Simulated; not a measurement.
# Levels of the complex As_S-Pd_Ga in Ga2S3 (Cc)

Charge states of As_S-Pd_Ga in Ga2S3 (Cc), set against the band edges. Model: a cell of 40 host atoms with 1 S and 1 Ga taken out and 1 As and 1 Pd put in.

Program: an electronic-structure code. Level of theory: place-levels on LDA runs: charge-transition levels and formation energies with image-charge correction and potential alignment at the atomic sites. Results are calculated unless marked as measured.

## 1. Set-up

The cell holds 40 atoms: 15 Ga, 1 Pd, 23 S and 1 As. Cell: a = 9.365 Å, b = 9.454 Å, c = 12.612 Å, α = 47.6°, β = 89.7°, γ = 84.2°. It derives from Ga2S3 (space group Cc). Nearest the centre at fractional (0.606, 0.337, 0.641): Pd16 at 1.08 Å, As36 at 1.12 Å, Ga7 at 2.67 Å, S32 at 2.84 Å, S24 at 2.89 Å, S28 at 2.92 Å, S20 at 3.41 Å, Ga2 at 3.52 Å.

The host's dielectric constants go in as inputs: principal values (6.44, 6.55, 6.71) for the electrons alone, principal values (8.73, 9.36, 13.44) with the ions, computed on the host (DFPT, LDA).

The cell's shortest repeat is 9.4 Å.

## 2. What was run first

Levels follow from differences of total energies between charge states, each relaxed by itself.

Each atom starts 0.08 Å or so off its site in a random direction. Forces are taken at the zone centre alone. The cell holds 2 electrons more than the neutral one, with a uniform background that keeps it neutral on the whole.

One of the inputs; charge, spin and start change from state to state.

Contents of qm2.relax_smeared/input.yaml:

```yaml
crystal:
  lattice:
    - [-3.55672039, 6.29346998, 5.95333938]
    - [7.37331524, 0.0, 5.91756461]
    - [10.93003563, 6.29346998, -0.03577476]
  atoms:
    - { symbol: Ga, position: [0.32585055, 0.05484746, 0.24248545] }
    - { symbol: Ga, position: [0.32585055, 0.05484746, 0.74248545] }
    - { symbol: Ga, position: [0.82585055, 0.55484746, 0.24248545] }
    - { symbol: Ga, position: [0.82585055, 0.55484746, 0.74248545] }
    - { symbol: Ga, position: [0.00751455, 0.87318346, 0.42414945] }
    - { symbol: Ga, position: [0.00751455, 0.87318346, 0.92414945] }
    - { symbol: Ga, position: [0.50751455, 0.37318346, 0.42414945] }
    - { symbol: Ga, position: [0.50751455, 0.37318346, 0.92414945] }
    - { symbol: Ga, position: [0.00622654, 0.36634124, 0.0899549] }
    - { symbol: Ga, position: [0.00622654, 0.36634124, 0.5899549] }
    - { symbol: Ga, position: [0.50622654, 0.86634124, 0.0899549] }
    - { symbol: Ga, position: [0.50622654, 0.86634124, 0.5899549] }
    - { symbol: Ga, position: [0.1600451, 0.71252269, 0.24377346] }
    - { symbol: Ga, position: [0.1600451, 0.71252269, 0.74377346] }
    - { symbol: Ga, position: [0.6600451, 0.21252269, 0.24377346] }
    - { symbol: Ga, position: [0.6600451, 0.21252269, 0.74377346] }
    - { symbol: S, position: [0.36668564, 0.12744269, 0.0318608] }
    - { symbol: S, position: [0.36668564, 0.12744269, 0.5318608] }
    - { symbol: S, position: [0.86668564, 0.62744269, 0.0318608] }
    - { symbol: S, position: [0.86668564, 0.62744269, 0.5318608] }
    - { symbol: S, position: [0.2181392, 0.77598912, 0.38331436] }
    - { symbol: S, position: [0.2181392, 0.77598912, 0.88331436] }
    - { symbol: S, position: [0.7181392, 0.27598912, 0.38331436] }
    - { symbol: S, position: [0.7181392, 0.27598912, 0.88331436] }
    - { symbol: S, position: [0.04362579, 0.44373242, 0.37583688] }
    - { symbol: S, position: [0.04362579, 0.44373242, 0.87583688] }
    - { symbol: S, position: [0.54362579, 0.94373242, 0.37583688] }
    - { symbol: S, position: [0.54362579, 0.94373242, 0.87583688] }
    - { symbol: S, position: [0.37416312, 0.61319509, 0.20637421] }
    - { symbol: S, position: [0.37416312, 0.61319509, 0.70637421] }
    - { symbol: S, position: [0.87416312, 0.11319509, 0.20637421] }
    - { symbol: S, position: [0.87416312, 0.11319509, 0.70637421] }
    - { symbol: S, position: [0.046614, 0.96963067, 0.03686751] }
    - { symbol: S, position: [0.046614, 0.96963067, 0.53686751] }
    - { symbol: S, position: [0.546614, 0.46963067, 0.03686751] }
    - { symbol: S, position: [0.546614, 0.46963067, 0.53686751] }
    - { symbol: S, position: [0.21313249, 0.30311219, 0.203386] }
    - { symbol: S, position: [0.21313249, 0.30311219, 0.703386] }
    - { symbol: S, position: [0.71313249, 0.80311219, 0.203386] }
    - { symbol: S, position: [0.71313249, 0.80311219, 0.703386] }
  supercell: [1, 1, 1]
  defects:
    - { substitution: { at: 35, symbol: As } }
    - { substitution: { at: 15, symbol: Pd } }
total_charge: -2
basis:
  ecutwfc: 420
  xc_grid: 2
hamiltonian:
  xc: lda
kpoints:
  mp_grid: { grid: [1, 1, 1] }
scf:
  occupations: { method: fermi_dirac, width: 0.01 }
  max_iter: 60
output:
  forces: true
  charged_corrections:
    epsilon: [[6.45, 0.0, -0.06], [0.0, 6.55, 0.0], [-0.06, 0.0, 6.7]]
    static_epsilon: [[9.5, 0.0, -1.74], [0.0, 9.36, 0.0], [-1.74, 0.0, 12.67]]
    defect_position: [0.605688, 0.336984, 0.640675]
relax:
  f_tol: 0.02
  max_steps: 80
  random_displacement: { amplitude: 0.08, seed: 5217 }
checkpoint:
  write: "../qm2.relax_smeared.run"
  compress: false
  write_wavefunctions: true
  write_every: 100000
```

The run is started by

```bash
$ dft run input.yaml --threads 4 --pin off --max-ram 6594MiB --backend cpu --events-out ev --progress --plain --runs-dir out
```

Defect states can disperse in a cell of this size, so the energy is taken again at a 2×2×2 shifted mesh, on the relaxed structure.

The run of this state that the levels use, under LDA:

Contents of qm2.point/input.yaml:

```yaml
crystal:
  checkpoint: "../qm2.relax_smeared.run"
  host: checkpoint
total_charge: -2
basis:
  ecutwfc: 420
  xc_grid: 2
hamiltonian:
  xc: lda
kpoints:
  mp_grid: { grid: [2, 2, 2], shift: [0.5, 0.5, 0.5] }
scf:
  occupations: { method: fermi_dirac, width: 0.01 }
  max_iter: 60
output:
  forces: true
  eigenvalues: true
  charged_corrections:
    epsilon: [[6.45, 0.0, -0.06], [0.0, 6.55, 0.0], [-0.06, 0.0, 6.7]]
    static_epsilon: [[9.5, 0.0, -1.74], [0.0, 9.36, 0.0], [-1.74, 0.0, 12.67]]
    defect_position: [0.605688, 0.336984, 0.640675]
  eigenstates: { localisation: true }
  populations: true
  band_densities: [{ bands: [v1, v1] }, { bands: [c1, c1] }]
  write_density: true
  write_potential: true
  volumetric_format: npy
checkpoint:
  write: "../qm2.point.run"
  compress: false
  write_wavefunctions: false
  write_every: 100000
```

Relaxations under LDA at the zone centre alone; times on 4 threads of Arm Neoverse V2, shared host:

| charge | moment (μB) | occupations | outcome | steps | largest displacement against the far atoms (Å) | time |
| --- | --- | --- | --- | --- | --- | --- |
| −2 | 0 | fixed | not converged | - | - | 12 s |
| −2 | 0 | fermi-dirac | converged | 20 | 0.78 | 61 s |
| −1 | 1 | fixed | converged | 10 | 0.69 | 63 s |
| 0 | 0 | fixed | converged | 11 | 0.93 | 33 s |
| +1 | 1 | fixed | converged | 15 | 0.97 | 85 s |

Single points under LDA at a 2×2×2 shifted mesh; times on 4 threads of Arm Neoverse V2, shared host:

| charge | moment (μB) | occupations | outcome | time |
| --- | --- | --- | --- | --- |
| −2 | 0 | fermi-dirac | converged | 49 s |
| −1 | 1 | fermi-dirac | converged | 1.9 min |
| 0 | 0 | fermi-dirac | converged | 46 s |
| +1 | 1 | fermi-dirac | converged | 1.8 min |

Distances (Å) from the ideal centre to the nearest atoms after relaxation with LDA:

```
charge  moment (μB)       1.       2.       3.      4.      5.      6.
    −2            0  Pd 0.81  As 1.62  Ga 2.19  S 2.72  S 2.84  S 3.01
    −1            1  Pd 1.08  As 1.35  Ga 2.66  S 2.77  S 2.91  S 3.08
     0            0  Pd 1.13  As 1.40  Ga 2.64  S 2.68  S 2.92  S 3.04
    +1            1  Pd 1.12  As 1.43  Ga 2.69  S 2.79  S 2.84  S 2.98
```

## 3. Levels against the band edges, LDA

A charged cell interacts with its images and the background, and its potential has another zero than the host's. place-levels removes the first by a point-charge model, screened by the static dielectric constant since the ions have relaxed around the charge, and the second by comparing potentials at atoms far from the defect.

The host is a run of the defect-free crystal in the same cutoffs, grids and k-points, so that basis and sampling errors cancel in part in the differences. The host is run in a cell of 20 atoms on a matching mesh. Its band edges are searched through the zone by a band path, so the gap is smaller than, or equal to, that on the mesh.

Contents of levels.point.yaml:

```yaml
host:
  run: host.point.run
states: [qm2.point.run, qm1_M1.point.run, q0.point.run, qp1_M1.point.run]
geometry_from:
  qm2.point.run: qm2.relax_smeared.run
  qm1_M1.point.run: qm1_M1.relax.run
  q0.point.run: q0.relax.run
  qp1_M1.point.run: qp1_M1.relax.run
  host.point.run: host.relax.run
```

The run is started by

```bash
$ dft place-levels levels.point.yaml -- --threads 4 --pin off --max-ram 6594MiB
```

Numbers of over 12 decimals in the logs are rounded to 6 here.

What it wrote:

```text
[... repeated set-up lines and file paths are left out, and long positions are rounded to six places ...]
(+1/0) 0.044 eV above the valence edge, 1.775 eV under the conduction edge
(0/-1) 1.155 eV above the valence edge, 0.663 eV under the conduction edge
(-1/-2) 1.568 eV above the valence edge, 0.251 eV under the conduction edge
  edges by lda, gap 1.818 eV; the host is sampled to repeats of 18.73 Å
  the defect's cells are sampled to repeats of 18.73 Å, like sampling
  charge +1: -87252.3283 eV with its correction of +0.430 eV, at epsilon [[9.5, 0, -1.74], [0, 9.36, 0], [-1.74, 0, 12.67]], aligned at sites: +0.2190 eV, mean over 16 atomic sites at or beyond 4.68 Å from the defect at [0.6057, 0.3370, 0.6407], with [...]
  charge 0: +0.000 eV for its dipole among its images, +0.000 omitted
  charge -1: -87239.0078 eV with its correction of -0.092 eV, at epsilon [[9.5, 0, -1.74], [0, 9.36, 0], [-1.74, 0, 12.67]], aligned at sites: +0.3023 eV, mean over 16 atomic sites at or beyond 4.68 Å from the defect at [0.6057, 0.3370, 0.6407], with [...]
  charge -2: -87231.3792 eV with its correction of +0.165 eV, at epsilon [[9.5, 0, -1.74], [0, 9.36, 0], [-1.74, 0, 12.67]], aligned at sites: +0.3391 eV, mean over 16 atomic sites at or beyond 4.68 Å from the defect at [0.6057, 0.3370, 0.6407], with [...]
  of states[3] (qp1_M1.point.run): how wide its charge is, is not read beside other atoms or cores, and a band state would take no correction. [...]
  of states[2] (q0.point.run): its sublattices stand up to 0.1001 Å off the host's, which by the two runs' forces adds about -0.02 eV to its energy against the host's, and moves the band edges: relax the crystal first, and build the cells on it; [...]
  of states[1] (qm1_M1.point.run): how wide its charge is, is not read beside other atoms or cores, and a band state would take no correction. [...]
  of states[0] (qm2.point.run): how wide its charge is, is not read beside other atoms or cores, and a band state would take no correction. [...]
```

Elapsed: 0.19 s, on 4 threads of Arm Neoverse V2, shared host.

Levels between the charges placed, in eV above the valence top:

```csv
,gap (eV),(+1/0),(0/−1),(−1/−2)
LDA,1.82,0.04,1.16,1.57
```

Corrections by state:

```csv
charge,moment (μB),image terms and alignment (eV),band filling (eV),ε used,"over the lowest of its charge, as the program ranks them, band filling apart (eV)"
+1,1.0,0.430,-,"principal values (8.73, 9.36, 13.44)",0.000
0,0.0,0.000,-,-,0.000
−1,1.0,-0.092,-,"principal values (8.73, 9.36, 13.44)",0.000
−2,0.0,0.165,-,"principal values (8.73, 9.36, 13.44)",0.000
```

From the program's caveats on the states, each cut to its opening words:

- charge +1 (1 μB), −1 (1 μB), −2: how wide its charge is, is not read beside other atoms or cores, and a band state would take no correction
- charge +1 (1 μB): its alignment with the host at atomic sites is doubtful: the mean over the far sites moves by +0.0553 eV from their farther parts to their nearer, more than [...]
- charge +1 (1 μB): the host's ions (past the first shell or, of a walk that freed a part, those that it held) aren't shown at rest: they stand up to 0.336 Å off their sites, 2.07 [...]
- charge +1 (1 μB): its sublattices stand up to 0.0858 Å off the host's, which by the two runs' forces adds about -0.01 eV to its energy against the host's, and moves the band [...]
- charge +1 (1 μB): its displacements don't fall off away from the defect: farther atoms stand 0.068 Å off the host's places
- charge +1 (1 μB), −1 (1 μB): it set out from the moments of a save, which an earlier run chose
- charge 0: its sublattices stand up to 0.1001 Å off the host's, which by the two runs' forces adds about -0.02 eV to its energy against the host's, and moves the band [...]
- charge 0: its displacements don't fall off away from the defect: farther atoms stand 0.082 Å off the host's places
- charge −1 (1 μB): the host's ions (past the first shell or, of a walk that freed a part, those that it held) aren't shown at rest: they stand up to 0.471 Å off their sites, 2.14 [...]
- charge −1 (1 μB): its displacements don't fall off away from the defect: farther atoms stand 0.074 Å off the host's places
- charge −2: its alignment with the host at atomic sites is doubtful: the mean over the far sites moves by +0.0517 eV from their farther parts to their nearer, more than [...]
- charge −2: the host's ions (past the first shell or, of a walk that freed a part, those that it held) aren't shown at rest: they stand up to 0.550 Å off their sites, 1.08 [...]
- charge −2: the far atoms show a dipole or second moment of the defect's charge, for which the correction takes or leaves out 0.095 eV: further moments aren't read, and [...]
- charge −2: its sublattices stand up to 0.1106 Å off the host's, which by the two runs' forces adds about +0.02 eV to its energy against the host's, and moves the band [...]

## 4. Results

| Item | Value |
| --- | --- |
| gap of the host | 1.82 eV (LDA) |
| level (plus 1/0) | 0.04 eV above the valence top |
| level (0/minus 1) | 1.16 eV above the valence top |
| level (minus 1/minus 2) | 1.57 eV above the valence top |
| lowest of the charges placed, just above the valence top (0.02 eV) | +1 |
| lowest of the charges placed, just below the conduction bottom (0.02 eV) | −2 |

**Reading.** Of the charges placed (−2, −1, 0 and +1), the lowest changes at 0.04 eV (+1/0), 1.16 eV (0/−1) and 1.57 eV (−1/−2) above the valence top, in a gap of 1.82 eV. (+1/0) and (−1/−2) lie nearer to a band edge than the share of the finite-size correction in them (0.43 and 0.26 eV), and that correction holds for a localised charge alone. (+1/0) lies 0.04 eV from a band edge, less than the doubt on such levels. Charges above +1 and below −2 were not placed, so these runs say nothing of levels that involve them. States placed: +1 at 1 μB; 0 at 0 μB; −1 at 1 μB; −2 at 0 μB. Other spin states or structures, where not listed, weren't placed. Charge 0 ran without spin polarisation alone, with filled and empty levels under 1 eV apart; a triplet, if lower, would move its levels. The program doubts the alignment of potentials for at least one state, a sign that the cell is small. Keep in mind: LDA makes the gap too small and tends to spread out bound carriers; spin–orbit coupling, which can matter with heavy atoms, is left out; force components of up to 0.34 eV/Å remain in a run at the final settings.

[Logs are printed without paths, hosts, clocks, repeated set-up lines and the standing remarks that a program may print on its own settings, such as how far it seeks lower states.]

[Hosts, paths, dates, database ids (printed as entryN), source tags and the programs' standing remarks are cut or masked in the printed files.]

[Where a table of states has a column of steps, it counts the stored structures, which are thinned; the runs took as many ionic steps or more.]

[A defect's name tells the site on which it was built; relaxed atoms can leave that site.]

[For some hosts the program warned that the k-mesh of the response run may be too coarse for force constants and the static dielectric constant; such warnings are not shown here.]
